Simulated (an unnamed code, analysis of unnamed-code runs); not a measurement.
# Na_Zn (0) in a 64-atom cell of ZnS (F-43m), part 2 of 2

One charge state (0) of a substitutional impurity in ZnS (F-43m), run in a cell of 64 host atoms with 1 Zn taken out and 1 Na put in.

unnamed code; plane-wave PAW DFT, PBE; relaxation and single points of a defect supercell.

So far: Set-up; Relaxation, PBE.

**3. Levels and charges at this geometry**

Level of this step: plane-wave PAW DFT, PBE; single point of a neutral defect supercell on the structure relaxed with PBE (unnamed code).

Defect states can disperse in a cell of this size, so the energy is taken again at a 2×2×2 shifted mesh, on the relaxed structure. This run also reports how far each state near the gap is spread, and the spin density at the nuclei.

The sampling is now a 2×2×2 shifted mesh.

Contents of q0_M1.point/input.yaml:

```yaml
crystal:
  checkpoint: "../q0_M1.relax_smeared.run"
  host: checkpoint
basis:
  ecutwfc: 420
  xc_grid: 2
hamiltonian:
  xc: pbe
kpoints:
  mp_grid: { grid: [2, 2, 2], shift: [0.5, 0.5, 0.5] }
magnetization:
  spin_polarized: true
  initial_magnetization: 1
  spin_locking: { lock_magnetization: hard }
scf:
  occupations: { method: fermi_dirac, width: 0.01 }
  max_iter: 100
output:
  forces: true
  eigenvalues: true
  charged_corrections:
    epsilon: 5.95
    static_epsilon: 9.38
    defect_position: [0.5, 0.5, 0.5]
  eigenstates: { localisation: true }
  populations: true
  efg: {}
  band_densities: [{ bands: [v1, v1] }, { bands: [c1, c1] }]
  write_density: true
  write_potential: true
  volumetric_format: npy
checkpoint:
  read: "../q0_M1.relax_smeared.run"
  write: "../q0_M1.point.run"
  compress: false
  write_wavefunctions: false
  write_every: 100000
```

Started as:

```bash
> dft run input.yaml --threads 4 --pin off --max-ram 14131MiB --backend cpu --events-out ev --progress --plain --runs-dir out
```

Numbers of over 12 decimals in the logs are rounded to 6 here.

What it wrote:

```text
[...]
crystal.checkpoint: the structure is that of <dir>, a `relax` run, at its step 5: its result, under pbe at a charge of 0 e; 64 atoms read, 0 with a starting moment; crystal.structure_sha256 for this input is
[...]
Crystal: 64 atoms, lattice volume = 1290.420 Å³
Basis set: ecut = 420 eV, 25269 PW (Γ), exchange–correlation on 150×150×150 points (8 copies of the dense FFT grid, shifted against one another)
Bands: 351, of which v1, the nominal top of the filled ones, is band 287 counted from 1 (286 counted from 0)
Symmetry: 1 space group operations
[...]
k-points: 4 of 8 (time reversal used)
[...]
Starting moments: Σ|m| = 1 μB on 64 of 64 sites; this step starts from the density that it was given
[...]
SCF iter   1: F=—  HF=-133293.568057 eV  |F-HF|=—  |Δ(HF+E_count)|=         —  Δρ=6.59e-4 (↑5.66e-4 ↓6.59e-4)  dr2=3.27e-2  dr2_m=5.51e-4  M=1.000 μB ∫|m|=1.069 μB  β_m=0.30  ethr=5.49e-6  ⟨swp⟩=12.0  Hψ=19290  notcnv=0
[...]
spin=Collinear: Kerker preconditioning applied to the charge; magnetization (m = ρ↑ − ρ↓) channel mixes plain (no charge-response kernel on spin).
SCF iter   2: F=—  HF=-133293.563662 eV  |F-HF|=—  |Δ(HF+E_count)|=   4.40e-3  Δρ=4.68e-4 (↑4.07e-4 ↓4.68e-4)  dr2=1.73e-2  dr2_m=2.79e-4  M=1.000 μB ∫|m|=1.067 μB  β_m=0.65  ethr=5.49e-6  ⟨swp⟩=1.0  Hψ=2808  notcnv=0
[...]
SCF iter  11: F=-133293.558830 eV  HF=-133293.558830 eV  |F-HF|=4.12e-8  |Δ(HF+E_count)|=   8.24e-9  Δρ=5.13e-7 (↑5.07e-7 ↓5.13e-7)  dr2=5.38e-8  dr2_m=1.23e-11  M=1.000 μB ∫|m|=1.061 μB  ethr=1.75e-11  ⟨swp⟩=12.4  Hψ=17465  notcnv=0
SCF 1 converged in 11 iterations: F = -133293.558830 eV  dr2 = 5.38e-8
[...]
SCF converged after 11 iterations
Stability checked in part: among states of this total moment the steps that led to this state did not find it unstable. No probe was made; neither looks for a lower state of another moment (fixed_total_moment; see scf.lower_state_search)
Magnetization: 1.0000 μB (287.0000 up, 286.0000 down)
Absolute magnetization: 1.0655 μB (∫|ρ↑−ρ↓|, with the PAW one-centre terms)
[...]
Per-site moments (μB) at R_I (Å): [(0.00269976, 0.971350), (0.00268458, 0.970503), (0.00268555, 0.970533), [... 61 left out ...]
Free energy (F): -133293.558830 eV
[...]
Internal energy: -133293.544967 eV  (E = F + TS)
E sigma→0 (E₀):  -133293.551899 eV
Entropy (-TS):   -0.013862 eV (-0.217 meV/atom)
Fermi energy:    5.368618 (↑ 6.828600, ↓ 5.368564) eV
[...]
--- Forces (eV/Å), atoms counted from 1 ---
  atom   1  Zn    -0.00039885     0.00021863     0.00025243
  atom   2  Zn    -0.00145104     0.00307352    -0.00304086
  [... 5 atoms left out ...]
  atom   8  S      0.00445522     0.00410539    -0.00409896
  [... 3 atoms left out ...]
  atom  12  Zn    -0.00637347     0.02544717     0.00676412
  [... 14 atoms left out ...]
  atom  27  Zn    -0.00654746     0.00655176     0.02678058
  atom  28  Zn    -0.00683360    -0.02589452    -0.00650741
  [... 2 atoms left out ...]
  atom  31  S      0.00381276    -0.00348418     0.00374309
  [... 10 atoms left out ...]
  atom  42  Zn    -0.02535284     0.00661593     0.00771219
  [... 3 atoms left out ...]
  atom  46  S     -0.00368023    -0.00404215    -0.00438321
  [... 6 atoms left out ...]
  atom  53  S     -0.00337432     0.00337315     0.00247209
  [... 3 atoms left out ...]
  atom  57  Na    -0.00062489    -0.00015694    -0.00007734
  atom  58  Zn     0.02613855     0.00709070    -0.00690503
  [... 6 atoms left out ...]
  max |Σ_I F_I| component: 6.57e-6 eV/Å
--- PAW observables at the nuclei: V_zz in 10²¹ V/m², potentials from the cell's mean, atoms counted from 1 ---
  [... 14 lines on atoms farther from the defect left out ...]
  atom   8  S  V_zz =    -8.137820   η = 0.0005   by run symmetry: allowed
            electrostatic potential = -1633.207942 V   contact ρ = 19764.911557 e/Å³   contact ρ_s (e/Å³): all electrons +0.029970, valence +0.041493
  [... 6 lines on atoms farther from the defect left out ...]
  atom  12  Zn V_zz =    -1.702942   η = 0.4100   by run symmetry: allowed
[...]
atom  27  Zn V_zz =    -1.706703   η = 0.4187   by run symmetry: allowed
[...]
atom  28  Zn V_zz =    -1.704269   η = 0.4129   by run symmetry: allowed
[...]
atom  31  S  V_zz =    -8.153208   η = 0.0005   by run symmetry: allowed
[...]
atom  42  Zn V_zz =    -1.705761   η = 0.4059   by run symmetry: allowed
[...]
atom  46  S  V_zz =    -8.134335   η = 0.0004   by run symmetry: allowed
[...]
atom  53  S  V_zz =    -8.154930   η = 0.0006   by run symmetry: allowed
[...]
atom  57  Na V_zz =    -0.001723   η = 0.0584   by run symmetry: allowed
[...]
atom  58  Zn V_zz =    -1.706594   η = 0.4113   by run symmetry: allowed
[...]
--- Band table (eV; the first three rows and the last of 8) ---
[...]
[... further k-points left out ...]
--- Löwdin populations: 64 sites ---
  site symbol       q [e]    m [muB]
     0     Zn     10.7254     0.0012
     1     Zn     10.7251     0.0011
  [... 5 atoms left out ...]
     7      S      7.0763     0.0707
  [... 3 atoms left out ...]
    11     Zn     10.7208     0.0019
  [... 14 atoms left out ...]
    26     Zn     10.7208     0.0019
    27     Zn     10.7208     0.0019
  [... 2 atoms left out ...]
    30      S      7.0764     0.0702
  [... 10 atoms left out ...]
    41     Zn     10.7208     0.0019
  [... 3 atoms left out ...]
    45      S      7.0762     0.0709
  [... 6 atoms left out ...]
    52      S      7.0764     0.0701
  [... 3 atoms left out ...]
    56     Na      8.3929    -0.0014
    57     Zn     10.7208     0.0019
  [... 6 atoms left out ...]
  spilling = 0.010586 (of n_electrons = 573.000000)
--- Band densities, each state counted as filled ---
  window                                       electrons  max residual (eV)  cut levels
  bands: [v1, v1]                    1.000000 + 1.000000             6.5e-9           8
  bands: [c1, c1]                    1.000000 + 1.000000             5.9e-5           0
```

It took 6.4 min on 4 threads of Arm Neoverse V2, shared host; peak memory 8.2 GiB.

Under PBE at a 2×2×2 shifted mesh the largest force component on this structure is 0.03 eV/Å.

States next to the filling edge at the first k-point, on the run's own zero (eigenstates.tsv). The participation number counts the atoms that a state is spread over, of 64; bands count from 0.

```
spin  band  energy (eV)  occupation  participation  largest share on  share
down   281        4.939        1.00           42.5               S45   0.04
down   282        4.978        1.00            5.8                S8   0.39
down   283        5.086        1.00           25.6               S53   0.11
down   284        5.086        1.00           25.6               S46   0.14
down   285        5.368        0.51           28.9               S53   0.10
down   286        5.369        0.50           28.9               S46   0.12
down   287        8.329        0.00           60.7              Zn25   0.02
down   288        8.832        0.00           57.7               Zn2   0.03
down   289        9.267        0.00           57.4              Zn11   0.03
down   290        9.267        0.00           57.4              Zn20   0.03
down   291        9.299        0.00           57.3               Zn1   0.03
  up   281        4.918        1.00           42.8               S47   0.04
  up   282        4.919        1.00            6.8                S8   0.35
  up   283        5.046        1.00           30.8               S31   0.10
  up   284        5.046        1.00           30.8               S46   0.09
  up   285        5.330        1.00           34.6               S46   0.09
  up   286        5.330        1.00           34.6               S53   0.09
  up   287        8.320        0.00           60.8              Zn25   0.02
  up   288        8.825        0.00           57.7               Zn2   0.03
  up   289        9.261        0.00           57.5              Zn11   0.03
  up   290        9.262        0.00           57.5              Zn20   0.03
  up   291        9.293        0.00           57.3               Zn1   0.03
```

Löwdin populations of the atoms near the centre, and their excess over far atoms of the same element, which can also hold differences between inequivalent host sites (the log counts sites from 0):

```
atom  distance from the centre (Å)  electrons  excess
Na57                          0.00      8.393       -
 S31                          2.58      7.076   0.012
  S8                          2.58      7.076   0.012
 S46                          2.58      7.076   0.012
 S53                          2.58      7.076   0.012
Zn27                          3.88     10.721  -0.003
Zn42                          3.88     10.721  -0.003
Zn12                          3.88     10.721  -0.003
```

The largest moments in the atoms' spheres: S46 0.04, S8 0.04, S31 0.04, S53 0.04, S48 0.02, S6 0.02 μB.

Contact couplings A = (2/3) μ0 ge μB gN μN ρs / (2S h), for each element's most abundant magnetic isotope:

| atom | isotope | distance from the centre (Å) | contact spin density (e/Å³) | A (MHz) |
| --- | --- | --- | --- | --- |
| Zn59 | 67Zn | 3.88 | -0.101 | -4.2 |
| Zn19 | 67Zn | 3.88 | -0.101 | -4.2 |
| Zn44 | 67Zn | 3.88 | -0.101 | -4.2 |
| Zn42 | 67Zn | 3.88 | -0.101 | -4.2 |
| Zn34 | 67Zn | 3.88 | -0.101 | -4.2 |
| Zn12 | 67Zn | 3.88 | -0.101 | -4.2 |
| Zn28 | 67Zn | 3.88 | -0.101 | -4.2 |
| Zn58 | 67Zn | 3.88 | -0.101 | -4.2 |
| Zn50 | 67Zn | 3.88 | -0.100 | -4.2 |
| Zn60 | 67Zn | 3.88 | -0.100 | -4.2 |

Spin density in the ac plane at fractional y = 0.500, through the centre, with atoms of Zn and Na within 0.45 Å of it.

Ten even steps from '0' (-0.02 × 1e-2 e/Å³) to '9' (1.47 × 1e-2 e/Å³), each cell a mean:
```
4100000000000002100000000000002
0000000000000000000000000000000
0000000000000000000000000000000
0000000000000000000000000000000
0000000100000000000000010000000
0000001870000000000000394000000
0000000340000000000000242000000
0000000000000000000000000000000
0000000000000000000000000000000
0000000000001000000100000000000
0000000000000000000000000000000
4100000000000001100000000000002
2000000000000001000000000000001
0000000000000000000000000000000
0000000000001000000100000000000
0000000000000000000000000000000
0000000000000000000000000000000
0000001771000000000000394000000
0000001440000000000000153000000
0000000000000000000000000000000
0000000000000000000000000000000
0000000000000000000000000000000
0000000000000000000000000000000
9200000000000014300000000000005
```
Columns run along a (10.9 Å), rows up along c (10.9 Å). Atoms in or near the plane, at fractional coordinates: Zn at (0.00, 0.00), Zn at (0.25, 0.25), Zn at (0.00, 0.50), Zn at (0.25, 0.75), Zn at (0.50, 0.00), Zn at (0.75, 0.25), Na at (0.50, 0.50), Zn at (0.75, 0.75).

Electrostatic potential energy in the ac plane at fractional y = 0.500, through the centre, with atoms of Zn and Na within 0.45 Å of it. With pseudopotentials it is smooth inside the atoms' cores, unlike the true potential.

Values in eV, 13 rows by 16 columns, each cell a mean:
```
-22   0   9  10  10  10   5 -17 -22   0   9  10  10  10   5 -17
  7   8   8   7   7   8   8   8   7   8   8   7   7   8   8   7
 10  10   5 -18 -22   1   9  10  10  10   5 -17 -23  -1   9  10
 11  10   3 -24 -28  -2   9  11  11  10   5 -23 -29  -3   9  10
  9   9   8   5   4   8  10  10   9  10   9   5   4   7   9   9
-12   3   9  10  10  10   8  -2  -6   7  10  10  10  10   6  -8
-32  -5   9  11  11  10   6 -22 -31   3  10  11  11  10   3 -27
 -4   6   9  10  10  10   9   4   2   8  10  10  10   9   7  -1
 10   9   7   0  -2   7  10  10  10  10   8   0  -3   6   9  10
 11  10   2 -28 -31  -4   9  11  11  10   4 -26 -32  -5   9  10
 10   9   6 -10 -14   3   9  10  10  10   7  -9 -14   3   9  10
  3   7   9   9   9   9   8   5   3   8   9   9   9   9   8   5
-28  -3   9  10  10  10   4 -24 -29  -3   9  10  10  10   4 -23
```
Columns run along a (10.9 Å; values clipped at the 3rd and 97th percentile), rows up along c (10.9 Å). Atoms in or near the plane, at fractional coordinates: Zn at (0.00, 0.00), Zn at (0.25, 0.25), Zn at (0.00, 0.50), Zn at (0.25, 0.75), Zn at (0.50, 0.00), Zn at (0.75, 0.25), Na at (0.50, 0.50), Zn at (0.75, 0.75).

Valence density in the ac plane at fractional y = 0.500, through the centre, with atoms of Zn and Na within 0.45 Å of it. It is the smooth field of the valence electrons, not physical close to the nuclei.

Ten steps, logarithmic in the rise over the least value, from '0' (0 e/Å³) to '9' (27 e/Å³), each cell a mean:
```
8521000000001258731000000000137
3211000000001123211000000000112
0001000000001000001100000001100
0000111111110000000011111110000
0000013553100000000012454210000
0000026995200000000013798410000
0000024784100000000012686310000
0000012221100000000001222110000
0000100000000000000000000011000
1111000000000000000000000000111
5311000000000035420000000000124
9731000000000168840000000000148
8621000000000157730000000000137
3211000000000012200000000000112
0001000000000000000000000001100
0000111111000000000001111110000
0000013442100000000011354210000
0000025995200000000013798410000
0000025884200000000012687310000
0000012332100000000011232110000
0000100000010000000110000011000
1111000000001111111000000000111
5311000000001135421000000000124
9731000000001269941000000000148
```
Columns run along a (10.9 Å), rows up along c (10.9 Å). Atoms in or near the plane, at fractional coordinates: Zn at (0.00, 0.00), Zn at (0.25, 0.25), Zn at (0.00, 0.50), Zn at (0.25, 0.75), Zn at (0.50, 0.00), Zn at (0.75, 0.25), Na at (0.50, 0.50), Zn at (0.75, 0.75).

**4. What came out**

| Item | Value |
| --- | --- |
| charge | 0 |
| total moment | 1.00 μB, locked in the input |
| energy gained in the first finished relaxation of this state as set up | 1.42 eV, from the randomly displaced start |
| largest displacement from the ideal sites | 0.23 Å |
| neighbours of Na57 | S 2.58, S 2.58, S 2.58, S 2.58, Zn 3.88, Zn 3.88, Zn 3.88, Zn 3.88, Zn 3.88, Zn 3.88, Zn 3.88, Zn 3.88, Zn 3.88, Zn 3.88 Å |
| move of Na57 off its site | 0.00 Å |
| states at the filling edge | filled in part |
| largest moment in an atom's sphere | 0.04 μB on S46; 3 others come within a tenth of that |

In words: At charge 0 the cell relaxes by 1.42 eV from its start (a figure that depends in part on that start) in its first finished relaxation; after the last one (PBE) atoms stand up to 0.23 Å from the ideal sites. place-levels (PBE) holds charge 0 at 1 μB, and puts (0/−1) at 0.12 eV above the valence top, with a gap of 2.02 eV. The energy fell by 1.421 eV from the randomly displaced start; against the sites as typed, S46 ends farthest off, by 0.23 Å. Under PBE at a 2×2×2 shifted mesh, some levels at the filling edge are filled in part, under a smearing of 0.01 eV. Under PBE the spin or a carrier reads as spread out; as far as it is, those hyperfine couplings shrink as the cell grows and aren't those of a centre alone. Limits: PBE makes the gap too small and tends to spread out bound carriers.

[Logs are printed without paths, hosts, clocks, repeated set-up lines and the standing remarks that a program may print on its own settings, such as how far it seeks lower states.]

[Hosts, paths, dates, database ids (printed as entryN), source tags and the programs' standing remarks are cut or masked in the printed files.]

[A defect's name tells the site on which it was built; relaxed atoms can leave that site.]

[For some hosts the program warned that the k-mesh of the response run may be too coarse for force constants and the static dielectric constant; such warnings are not shown here.]
